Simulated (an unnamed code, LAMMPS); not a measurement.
# How settings change the result for amorphous carbon (146 atoms)

Aim: see how far forces, energy and pressure of amorphous carbon (146 atoms) move when the settings change, and what each change costs. A setting counts as converged where the r.m.s. difference of forces stays under 1 % of the r.m.s. force.

Calculated with the unnamed code; Kohn-Sham DFT, PBE, PAW (set soft_2), plane waves.

## Step 1: Set-up

The cell holds 146 atoms: 146 C. Its edges and angles: a = 9.671 Å, b = 9.671 Å, c = 9.671 Å, α = 90.0°, β = 90.0°, γ = 90.0°. 146 atoms (146 C) placed at random at 3.22 g/cm³, melted at 6000 K for 10 ps at fixed volume with the Tersoff potential (Tersoff, Phys. Rev. B 39, 5566 (1989)). Quenched from 6000 K to 500 K at 100 K/ps and fixed volume, annealed at 2100 K for 50 ps, held 5 ps.

Limits known from the start: The quench rate of 100 K/ps far exceeds what a furnace or splat quench reaches, so expect more defects and frozen-in strain than in a real sample. The starting topology of bonds comes from the classical model, and needn't be the one that DFT or experiment would give.

## Step 2: Making the structure

A classical potential supplies the starting structure, since it reaches far longer times than DFT.

This step: classical MD, Tersoff potential (Tersoff, Phys. Rev. B 39, 5566 (1989)) (LAMMPS 22 Jul 2025 - Update 4).

Input file in.lmp:

```
# melt-quench of C146
units metal
atom_style atomic
boundary p p p
region box block 0 9.6713 0 9.6713 0 9.6713
create_box 1 box
mass 1 12.0110   # C
create_atoms 1 random 146 579716 NULL overlap 1.32 maxtry 2000
pair_style tersoff
pair_coeff * * SiCGe.tersoff C
neigh_modify delay 0 every 1 check yes
thermo_style custom step time temp pe press density
thermo_modify norm yes
timestep 0.0005
thermo 100
min_style cg
minimize 1e-4 1e-4 200 2000
reset_timestep 0
velocity all create 6000 579717 mom yes dist gaussian
fix lim all nve/limit 0.05
fix lan all langevin 6000 6000 0.05 579718 zero yes
thermo 500
run 1000 post no
unfix lim
unfix lan
thermo 3333
fix md all nvt temp 6000 6000 0.05
run 20000 post no
unfix md
thermo 11000
fix md all nvt temp 6000 500 0.05
run 110000 post no
unfix md
thermo 5000
# [... 8 lines left out ...]
fix md all nvt temp 2100 500 0.05
run 20000 post no
unfix md
thermo 5000
fix md all nvt temp 500 500 0.05
run 10000 post no
unfix md
write_dump all custom glass.dump id type xs ys zs modify sort id
```

On the command line:

```
> lmp -in in.lmp -log none -nocite
```

Numbers of over 12 decimals in the logs are rounded to 6 here.

The log of the run:

```text
LAMMPS (22 Jul 2025 - Update 4)
Created orthogonal box = (0 0 0) to (9.6713 9.6713 9.6713)
Created 146 atoms
   Step          Time           Temp          PotEng         Press         Density
         0   0              0             -1.9650341      1708044.3      3.2190411
        45   0.0225         0             -5.6347595      290754.47      3.2190411
Minimization stats:
  Stopping criterion = energy tolerance
  Energy initial, next-to-last, final =
     -1.96503409514671  -5.63475748613504  -5.63475945432095
  Force two-norm initial, final = 237.84575 26.152067
  Iterations, force evaluations = 45 77
   Step          Time           Temp          PotEng         Press         Density
         0   0              6000          -5.6347595      423539.29      3.2190411
       500   0.25           6389.3585     -5.637181       691721.43      3.2190411
      1000   0.5            5331.7729     -5.8023988      671336.38      3.2190411
   Step          Time           Temp          PotEng         Press         Density
      1000   0.5            5331.7729     -5.8023988      671336.38      3.2190411
      3333   1.6665         5844.9609     -5.8370618      597906.01      3.2190411
[... 1 lines left out ...]
      9999   4.9995         6041.0611     -5.886949       654232.52      3.2190411
     13332   6.666          6125.6664     -5.9057652      736474.36      3.2190411
     16665   8.3325         5639.3796     -5.9419896      531969.69      3.2190411
     19998   9.999          6019.9396     -5.8827052      605058.92      3.2190411
[... 1 line left out ...]
   Step          Time           Temp          PotEng         Press         Density
[... 12 lines left out ...]
   Step          Time           Temp          PotEng         Press         Density
[... 4 lines left out ...]
   Step          Time           Temp          PotEng         Press         Density
[... 8 lines left out ...]
   Step          Time           Temp          PotEng         Press         Density
[... 4 lines left out ...]
   Step          Time           Temp          PotEng         Press         Density
    261000   130.5          437.39122     -6.8930745      209415.35      3.2190411
    265000   132.5          510.5455      -6.8895971      206907.8       3.2190411
    270000   135            528.03835     -6.8836144      216899.27      3.2190411
    271000   135.5          479.83004     -6.8908123      203385.94      3.2190411
```

## Step 3: Plane-wave single point

This run is the reference for what follows, at a cutoff of 420 eV.

Input file input.yaml:

```yaml
crystal:
  lattice:
    - [9.6713, 0.0, 0.0]
    - [0.0, 9.6713, 0.0]
    - [0.0, 0.0, 9.6713]
  atoms:
    - { symbol: C, position: [0.44338, 0.54395, 0.1102] }
    - { symbol: C, position: [0.81697, 0.3459, 0.60915] }
    - { symbol: C, position: [0.99477, 0.2459, 0.06052] }
    - { symbol: C, position: [0.95372, 0.39938, 0.09433] }
    - { symbol: C, position: [0.59237, 0.4909, 0.89989] }
    - { symbol: C, position: [0.70394, 0.90166, 0.94896] }
    - { symbol: C, position: [0.6996, 0.98546, 0.63403] }
    - { symbol: C, position: [0.86319, 0.62074, 0.96201] }
    - { symbol: C, position: [0.60002, 0.93968, 0.26916] }
    - { symbol: C, position: [0.61427, 0.29891, 0.73192] }
    - { symbol: C, position: [0.70616, 0.34153, 0.09949] }
    - { symbol: C, position: [0.12701, 0.25712, 0.97756] }
    - { symbol: C, position: [0.09863, 0.80855, 0.35642] }
    - { symbol: C, position: [0.73747, 0.66371, 0.04879] }
    - { symbol: C, position: [0.67778, 0.93018, 0.4017] }
    - { symbol: C, position: [0.72569, 0.81772, 0.07593] }
    - { symbol: C, position: [0.39564, 0.56613, 0.67247] }
    - { symbol: C, position: [0.17249, 0.70126, 0.72443] }
    - { symbol: C, position: [0.91176, 0.66538, 0.29802] }
    - { symbol: C, position: [0.21684, 0.89962, 0.89658] }
    - { symbol: C, position: [0.69976, 0.16077, 0.36528] }
    - { symbol: C, position: [0.51887, 0.50377, 0.61081] }
    - { symbol: C, position: [0.47737, 0.20608, 0.91135] }
    - { symbol: C, position: [0.24194, 0.34888, 0.71129] }
    - { symbol: C, position: [0.26709, 0.81086, 0.77634] }
    - { symbol: C, position: [0.43237, 0.31348, 0.00377] }
    - { symbol: C, position: [0.35999, 0.65213, 0.93218] }
    - { symbol: C, position: [0.19972, 0.03111, 0.48942] }
    - { symbol: C, position: [0.76343, 0.48022, 0.54988] }
    - { symbol: C, position: [0.74972, 0.11889, 0.67402] }
    - { symbol: C, position: [0.80731, 0.86896, 0.8366] }
    - { symbol: C, position: [0.65163, 0.04067, 0.99205] }
    [... 108 atom lines left out ...]
    - { symbol: C, position: [0.95561, 0.67722, 0.57732] }
    - { symbol: C, position: [0.35897, 0.27892, 0.12009] }
    - { symbol: C, position: [0.54744, 0.60782, 0.21371] }
    - { symbol: C, position: [0.61976, 0.20429, 0.48956] }
    - { symbol: C, position: [0.19051, 0.48656, 0.08301] }
    - { symbol: C, position: [0.74373, 0.46579, 0.39574] }
kpoints:
  mp_grid: { grid: [2, 2, 2] }
hamiltonian:
  xc: pbe
scf:
  occupations: { method: fermi_dirac, width: 0.05 }
output:
  forces: true
  stress: true
  populations: true
  dos:
    method: { smearing: { sigma: 0.08 } }
    de: 0.1
    projected: { site_lists: { C: [C] } }
  eigenvalues: true
  write_density: true
  write_potential: true
  volumetric_format: npy
  elf: true
```

On the command line:

```
> dft run input.yaml --threads 4 --pin off --max-ram 8192MiB --backend cpu --events-out ev --progress --plain --runs-dir out
```

The log of the run:

```text
Engine: dft, aarch64-unknown-linux-gnu
Pseudopotentials: kind: paw
Pseudopotential: C, paw, valence charge 4, recommended cutoff 420 eV (normal), C.paw
[... 5 lines on functional and potentials left out ...]
Crystal: 146 atoms, lattice volume = 904.596 Å³
Basis set: ecut = 420 eV, 17773 PW (Γ), exchange–correlation on 144×144×144 points (8 copies of the dense FFT grid, shifted against one another)
Bands: 438, of which v1, the nominal top of the filled ones, is band 292 counted from 1 (291 counted from 0)
Symmetry: 1 space group operations
Space group: P1 (ITA 1), of the structure as read, at distance tolerance 9.7e-5 Å
k-points: 8
[... 3 lines on functional and potentials left out ...]
Initial density: superposition of atomic densities (neutral atoms: chi_scale 0, normalization atom), corrected by the library's trained network
Initial wavefunctions: pseudopotential atomic-orbital guess
Functional: x = pbe(κ = 0.804, μ = 0.219515), c = pbe(β = 0.066725)
SCF iter   1: F=—  HF=-36487.296388 eV  |F-HF|=—  |Δ(HF+E_count)|=         —  Δρ=1.79e-2  dr2=7.00e0  ethr=1.77e-3  ⟨swp⟩=6.0  Hψ=14295  notcnv=0  defer=800
preconditioner: auto → Kerker (q_TF=auto, 2.536 Å⁻¹)  [metal: Δε(μ)=0.045 eV  Ē_g=15.405 eV  σ=0.050 eV  W_gap=0.22  n_scr=250 (ndim 8)  ℏωp=29.8 eV  f_vac=0.000  D(μ)=21.50/eV (n_scr^D=146)]
SCF iter   2: F=—  HF=-36486.790258 eV  |F-HF|=—  |Δ(HF+E_count)|=   5.06e-1  Δρ=9.57e-3  dr2=3.02e0  ethr=1.20e-3  ⟨swp⟩=1.0  Hψ=4032  notcnv=0  defer=902
SCF iter   3: F=—  HF=-36486.456773 eV  |F-HF|=—  |Δ(HF+E_count)|=   3.33e-1  Δρ=2.34e-3  dr2=2.29e-1  ethr=5.17e-4  ⟨swp⟩=2.0  Hψ=2908  notcnv=0  defer=933
SCF iter   4: F=—  HF=-36486.435027 eV  |F-HF|=—  |Δ(HF+E_count)|=   2.17e-2  Δρ=7.00e-4  dr2=1.50e-2  ethr=3.92e-5  ⟨swp⟩=2.0  Hψ=3170  notcnv=0  defer=961
SCF iter   5: F=—  HF=-36486.433908 eV  |F-HF|=—  |Δ(HF+E_count)|=   1.12e-3  Δρ=2.23e-4  dr2=1.87e-3  ethr=2.57e-6  ⟨swp⟩=2.0  Hψ=3788  notcnv=0  defer=961
SCF iter   6: F=—  HF=-36486.433758 eV  |F-HF|=—  |Δ(HF+E_count)|=   1.50e-4  Δρ=7.65e-5  dr2=2.31e-4  ethr=3.21e-7  ⟨swp⟩=2.5  Hψ=4290  notcnv=0  defer=961
SCF iter   7: F=—  HF=-36486.433783 eV  |F-HF|=—  |Δ(HF+E_count)|=   2.41e-5  Δρ=2.15e-5  dr2=1.76e-5  ethr=3.96e-8  ⟨swp⟩=2.6  Hψ=4517  notcnv=0  defer=961
SCF iter   8: F=—  HF=-36486.435138 eV  |F-HF|=—  |Δ(HF+E_count)|=   1.36e-3  Δρ=6.74e-6  dr2=1.78e-6  ethr=3.01e-9  ⟨swp⟩=2.0  Hψ=5651  notcnv=0  defer=972
SCF iter   9: F=—  HF=-36486.435138 eV  |F-HF|=—  |Δ(HF+E_count)|=   7.48e-8  Δρ=1.96e-6  dr2=1.29e-7  ethr=3.05e-10  ⟨swp⟩=3.0  Hψ=4623  notcnv=0  defer=972
SCF iter  10: F=-36486.435138 eV  HF=-36486.435138 eV  |F-HF|=5.92e-9  |Δ(HF+E_count)|=  1.53e-10  Δρ=5.88e-7  dr2=1.01e-8  ethr=1.71e-11  ⟨swp⟩=17.6  Hψ=26289  notcnv=0
SCF 1 converged in 10 iterations: F = -36486.435138 eV  dr2 = 1.01e-8
  greatest PAW one-centre occupation: 0.699 electrons in one spin orbital (limit 2), on the C atom at site 74 (counted from 0), in its partial waves of l = 0
SCF converged after 10 iterations
Free energy (F): -36486.435138 eV
Harris-Foulkes:  -36486.435138 eV  (|F-HF|=5.92e-9)
Internal energy: -36486.242907 eV  (E = F + TS)
E sigma→0 (E₀):  -36486.339022 eV
Entropy (-TS):   -0.192230 eV (-1.317 meV/atom)
Fermi energy:    12.476298 eV
--- Per-component energies (eV) ---
  E_band       = 1691.875780
  E_kinetic    = 13415.484678
  E_local      = -11880.388819  (includes V_loc(G=0)·N_el)
  E_nonlocal   = 3973.934379
  E_hartree    = 2961.720201
  E_xc         = -7072.521193
  E_vxc        = -8774.017032  (∫ρ·V_xc dr)
  E_paw        = -14482.870879  (= ΣΔE_a)
  E_vpaw       = -966.578860  (= ΣTr[D̂ρ^β])
  E_aug_tail   = 0.001087  (compensation charges beyond the density's cutoff)
  E_ewald      = -23401.602362
  E_smearing   = -0.192230  (= −TS)
  E_closure    = 0.000000  (closes the sum)
  Σ components = -36486.435138   (vs F -36486.435138, Δ=0.00e0)
--- Forces (eV/Å), atoms counted from 1 ---
  atom   1  C      1.34702595     0.29716739     0.02126350
  atom   2  C      0.09155735     1.46660558    -0.00011079
  atom   3  C     -2.81107289    -0.96830003     2.29467813
  atom   4  C     -0.36232268    -0.54535009    -0.88861218
  atom   5  C      0.29326868     0.82834935     4.41978498
  atom   6  C     -1.53583674     0.04977869    -2.88306930
  atom   7  C      2.44670075     2.76166355     1.38895120
  atom   8  C     -0.49441576    -1.80607216    -1.45331464
  atom   9  C      1.01120915    -3.97543102     0.55344205
  atom  10  C     -1.86941983    -0.33976009     0.53827197
  atom  11  C      3.69947235     0.28786845    -1.24774450
  atom  12  C     -1.49985154     1.02551800    -1.89518747
  atom  13  C      1.19409005     2.55115245    -1.16613843
  atom  14  C     -0.96928088    -0.68576497    -0.67260782
[...]
atom 145  C      0.18677091    -0.59542644    -1.80142898
  atom 146  C     -2.29104633    -0.32513333     0.68789351
  max |Σ_I F_I| component: 3.30e-5 eV/Å
--- Stress (GPa, compression-positive) ---
       26.294361       7.834395      -1.278954
        7.834394      23.253311     -12.271305
       -1.278954     -12.271305       9.316870
  P = ⅓ Tr σ = 19.6215 GPa (196.215 kbar)
--- Band table (eV; the first three rows and the last of 8) ---
  k-point 0: bands = ["-9.5754", "-8.8994", "-8.5639", "-8.4847", [... 422 levels ...], "22.0073", "22.0330", "22.0758", "22.1065", "22.1357", "22.2410", "22.2736", "22.3369", "22.3458", "22.3823", "22.4604", "22.4703"]
[...]
--- Löwdin populations: 146 sites ---
  site symbol       q [e]
     0      C      3.9815
     1      C      3.9734
     2      C      3.9506
[...]
145      C      3.9599
  spilling = 0.005968 (of n_electrons = 584.000000)
```

It took 3.6 min on 4 threads of Arm Neoverse V2, shared host; peak memory 5.5 GiB; 14 min of CPU time.

The program notes that it cut back its work space to fit the memory limit.

Read from the output:

* free energy: -36486.4351 eV
* free energy per atom: -249.9071 eV/atom
* SCF cycles: 10
* pressure: 19.62 GPa
* r.m.s. force component: 1.511 eV/Å
* longest force: 5.833 eV/Å
* Fermi energy: 12.48 eV
* levels partly filled by over 2 per cent: 37
* spilling of the projection: 0.005968

The r.m.s. force component of 1.5 eV/Å and the pressure of 20 GPa set the scale for the differences below.

## Step 4: Functional r2SCAN (500 eV)

The meta-GGA r2SCAN uses the kinetic energy density as well as the density and its gradient. Besides, the cutoff goes from 420 to 500 eV.

This step: Kohn-Sham DFT, r2SCAN, PAW (set soft_2), plane waves (unnamed code).

Edit input.yaml of step 3 so:

```diff
@@ -10,3 +10,3 @@
 hamiltonian:
-  xc: pbe
+  xc: r2scan
 scf:
@@ -22,5 +22 @@
   eigenvalues: true
-  write_density: true
-  write_potential: true
-  volumetric_format: npy
-  elf: true
```

The log of the run:

```text
[...]
Crystal: 146 atoms, lattice volume = 904.596 Å³
Basis set: ecut = 500 eV, 22983 PW (Γ), exchange–correlation on 288×288×288 points (64 copies of the dense FFT grid, shifted against one another)
Bands: 438, of which v1, the nominal top of the filled ones, is band 292 counted from 1 (291 counted from 0)
Symmetry: 1 space group operations
[...]
k-points: 8
[...]
SCF iter   1: F=—  HF=-36585.064620 eV  |F-HF|=—  |Δ(HF+E_count)|=         —  Δρ=1.98e-2  dr2=7.29e0  dr2_τ=2.71e1  ethr=1.77e-3  ⟨swp⟩=6.1  Hψ=14421  notcnv=0  defer=761
[...]
SCF iter  10: F=—  HF=-36587.820417 eV  |F-HF|=—  |Δ(HF+E_count)|=   6.16e-8  Δρ=5.43e-6  dr2=5.00e-7  dr2_τ=4.80e-8  ethr=5.49e-10  ⟨swp⟩=2.0  Hψ=4124  notcnv=0  defer=979
SCF iter  11: F=-36587.820417 eV  HF=-36587.820417 eV  |F-HF|=3.16e-8  |Δ(HF+E_count)|=   1.07e-8  Δρ=1.87e-6  dr2=6.21e-8  dr2_τ=5.77e-9  ethr=1.71e-11  ⟨swp⟩=17.1  Hψ=19504  notcnv=0
SCF 1 converged in 11 iterations: F = -36587.820417 eV  dr2 = 6.21e-8
[...]
SCF converged after 11 iterations
Free energy (F): -36587.820417 eV
[...]
Internal energy: -36587.645670 eV  (E = F + TS)
E sigma→0 (E₀):  -36587.733044 eV
Entropy (-TS):   -0.174747 eV (-1.197 meV/atom)
Fermi energy:    12.501082 eV
[...]
Σ components = -36587.820417   (vs F -36587.820417, Δ=0.00e0)
--- Forces (eV/Å), atoms counted from 1 ---
  atom   1  C      1.33301117     0.21082154    -0.03696488
  atom   2  C      0.04558837     1.54201231     0.09613500
  atom   3  C     -2.94513765    -0.96931226     2.34864122
  atom   4  C     -0.44779271    -0.50889261    -0.97387986
[...]
atom 146  C     -2.28077862    -0.41017649     0.65852296
  max |Σ_I F_I| component: 1.62e-4 eV/Å
--- Stress (GPa, compression-positive) ---
       23.085945       8.264997      -1.414406
        8.264997      20.585483     -13.444703
       -1.414406     -13.444703       5.184476
  P = ⅓ Tr σ = 16.2853 GPa (162.853 kbar)
--- Band table (eV; the first three rows and the last of 8) ---
[...]
--- Löwdin populations: 146 sites ---
  site symbol       q [e]
     0      C      3.9817
     1      C      3.9689
     2      C      3.9446
[...]
145      C      3.9544
  spilling = 0.006256 (of n_electrons = 584.000000)
```

Wall time 6.1 min (4 threads); peak memory 5.9 GiB; 21 min of CPU time.

Forces differ from the reference by 114 meV/Å r.m.s., 7.5 % of their size; the pressure by -3.3 GPa. It took 6.1 min and 11 cycles; the reference's time can't be set against it, since the two runs asked for unlike analyses.

## Step 5: RPW86 exchange with PBE correlation+rVV10

The model changes to rPW86 exchange with PBE correlation+rVV10: the semilocal functional is swapped along with the treatment of dispersion, so the differences belong to both.

This step: Kohn-Sham DFT, rPW86 exchange with PBE correlation+rVV10, PAW (set soft_2), plane waves (unnamed code).

Edit input.yaml of step 4 so:

```diff
@@ -10,3 +10,4 @@
 hamiltonian:
-  xc: r2scan
+  xc: { exchange: rpw86, correlation: pbe }
+  dispersion: rvv10
 scf:
@@ -16,3 +17,3 @@
   stress: true
-  populations: true
+  populations: intrinsic
   dos:
```

The log of the run:

```text
[...]
Crystal: 146 atoms, lattice volume = 904.596 Å³
Basis set: ecut = 420 eV, 17773 PW (Γ), exchange–correlation on 150×150×150 points (8 copies of the dense FFT grid, shifted against one another)
Bands: 438, of which v1, the nominal top of the filled ones, is band 292 counted from 1 (291 counted from 0)
Symmetry: 1 space group operations
[...]
k-points: 8
[... 2 lines on functional and potentials left out ...]
rVV10 density: all electrons in the spheres
[...]
SCF iter   1: F=—  HF=-36942.668064 eV  |F-HF|=—  |Δ(HF+E_count)|=         —  Δρ=2.09e-2  dr2=7.98e0  ethr=1.77e-3  ⟨swp⟩=6.0  Hψ=13949  notcnv=0  defer=845
[...]
SCF iter   9: F=—  HF=-36941.538606 eV  |F-HF|=—  |Δ(HF+E_count)|=   2.73e-7  Δρ=2.32e-6  dr2=1.84e-7  ethr=3.98e-10  ⟨swp⟩=2.4  Hψ=3985  notcnv=0  defer=970
SCF iter  10: F=-36941.538606 eV  HF=-36941.538606 eV  |F-HF|=1.51e-8  |Δ(HF+E_count)|=   2.18e-8  Δρ=6.92e-7  dr2=1.78e-8  ethr=1.71e-11  ⟨swp⟩=14.9  Hψ=18353  notcnv=0
SCF 1 converged in 10 iterations: F = -36941.538606 eV  dr2 = 1.78e-8
[...]
SCF converged after 10 iterations
Free energy (F): -36941.538606 eV
[...]
Internal energy: -36941.344155 eV  (E = F + TS)
E sigma→0 (E₀):  -36941.441381 eV
Entropy (-TS):   -0.194451 eV (-1.332 meV/atom)
Fermi energy:    12.512542 eV
[...]
Σ components = -36941.538606   (vs F -36941.538606, Δ=0.00e0)
--- Forces (eV/Å), atoms counted from 1 ---
  atom   1  C      1.36797725     0.27470193     0.04870429
  atom   2  C      0.08773117     1.50627627     0.01261344
  atom   3  C     -2.81593469    -0.99656655     2.35073202
  atom   4  C     -0.41689359    -0.51258893    -0.88543588
[...]
atom 146  C     -2.24740065    -0.37576272     0.66351396
  max |Σ_I F_I| component: 2.07e-5 eV/Å
--- Stress (GPa, compression-positive) ---
       30.727088       8.067344      -1.235981
        8.067339      28.019755     -12.803515
       -1.235981     -12.803515      13.347077
  P = ⅓ Tr σ = 24.0313 GPa (240.313 kbar)
--- Band table (eV; the first three rows and the last of 8) ---
[...]
--- intrinsic populations: 146 sites ---
  site symbol       q [e]
     0      C      4.0060
     1      C      3.9939
     2      C      3.9713
[...]
145      C      3.9808
  spilling = -0.000000 (of n_electrons = 584.000000)
```

Run time: 3.5 min. Hardware: 4 threads; peak memory 5.8 GiB.

Keys that differ from the reference: hamiltonian.dispersion = "rvv10", hamiltonian.xc removed, hamiltonian.xc.correlation = "pbe" and hamiltonian.xc.exchange = "rpw86".

Forces differ from the reference by 67 meV/Å r.m.s., 4.5 % of their size; the pressure by +4.4 GPa.

[end of part 1 of 3]

[Logs are printed without paths, hosts, clocks, repeated set-up lines and the standing remarks that a program may print on its own settings, such as how far it seeks lower states.]

[Hosts, paths, dates, database ids (printed as entryN), source tags and the programs' standing remarks are cut or masked in the printed files.]
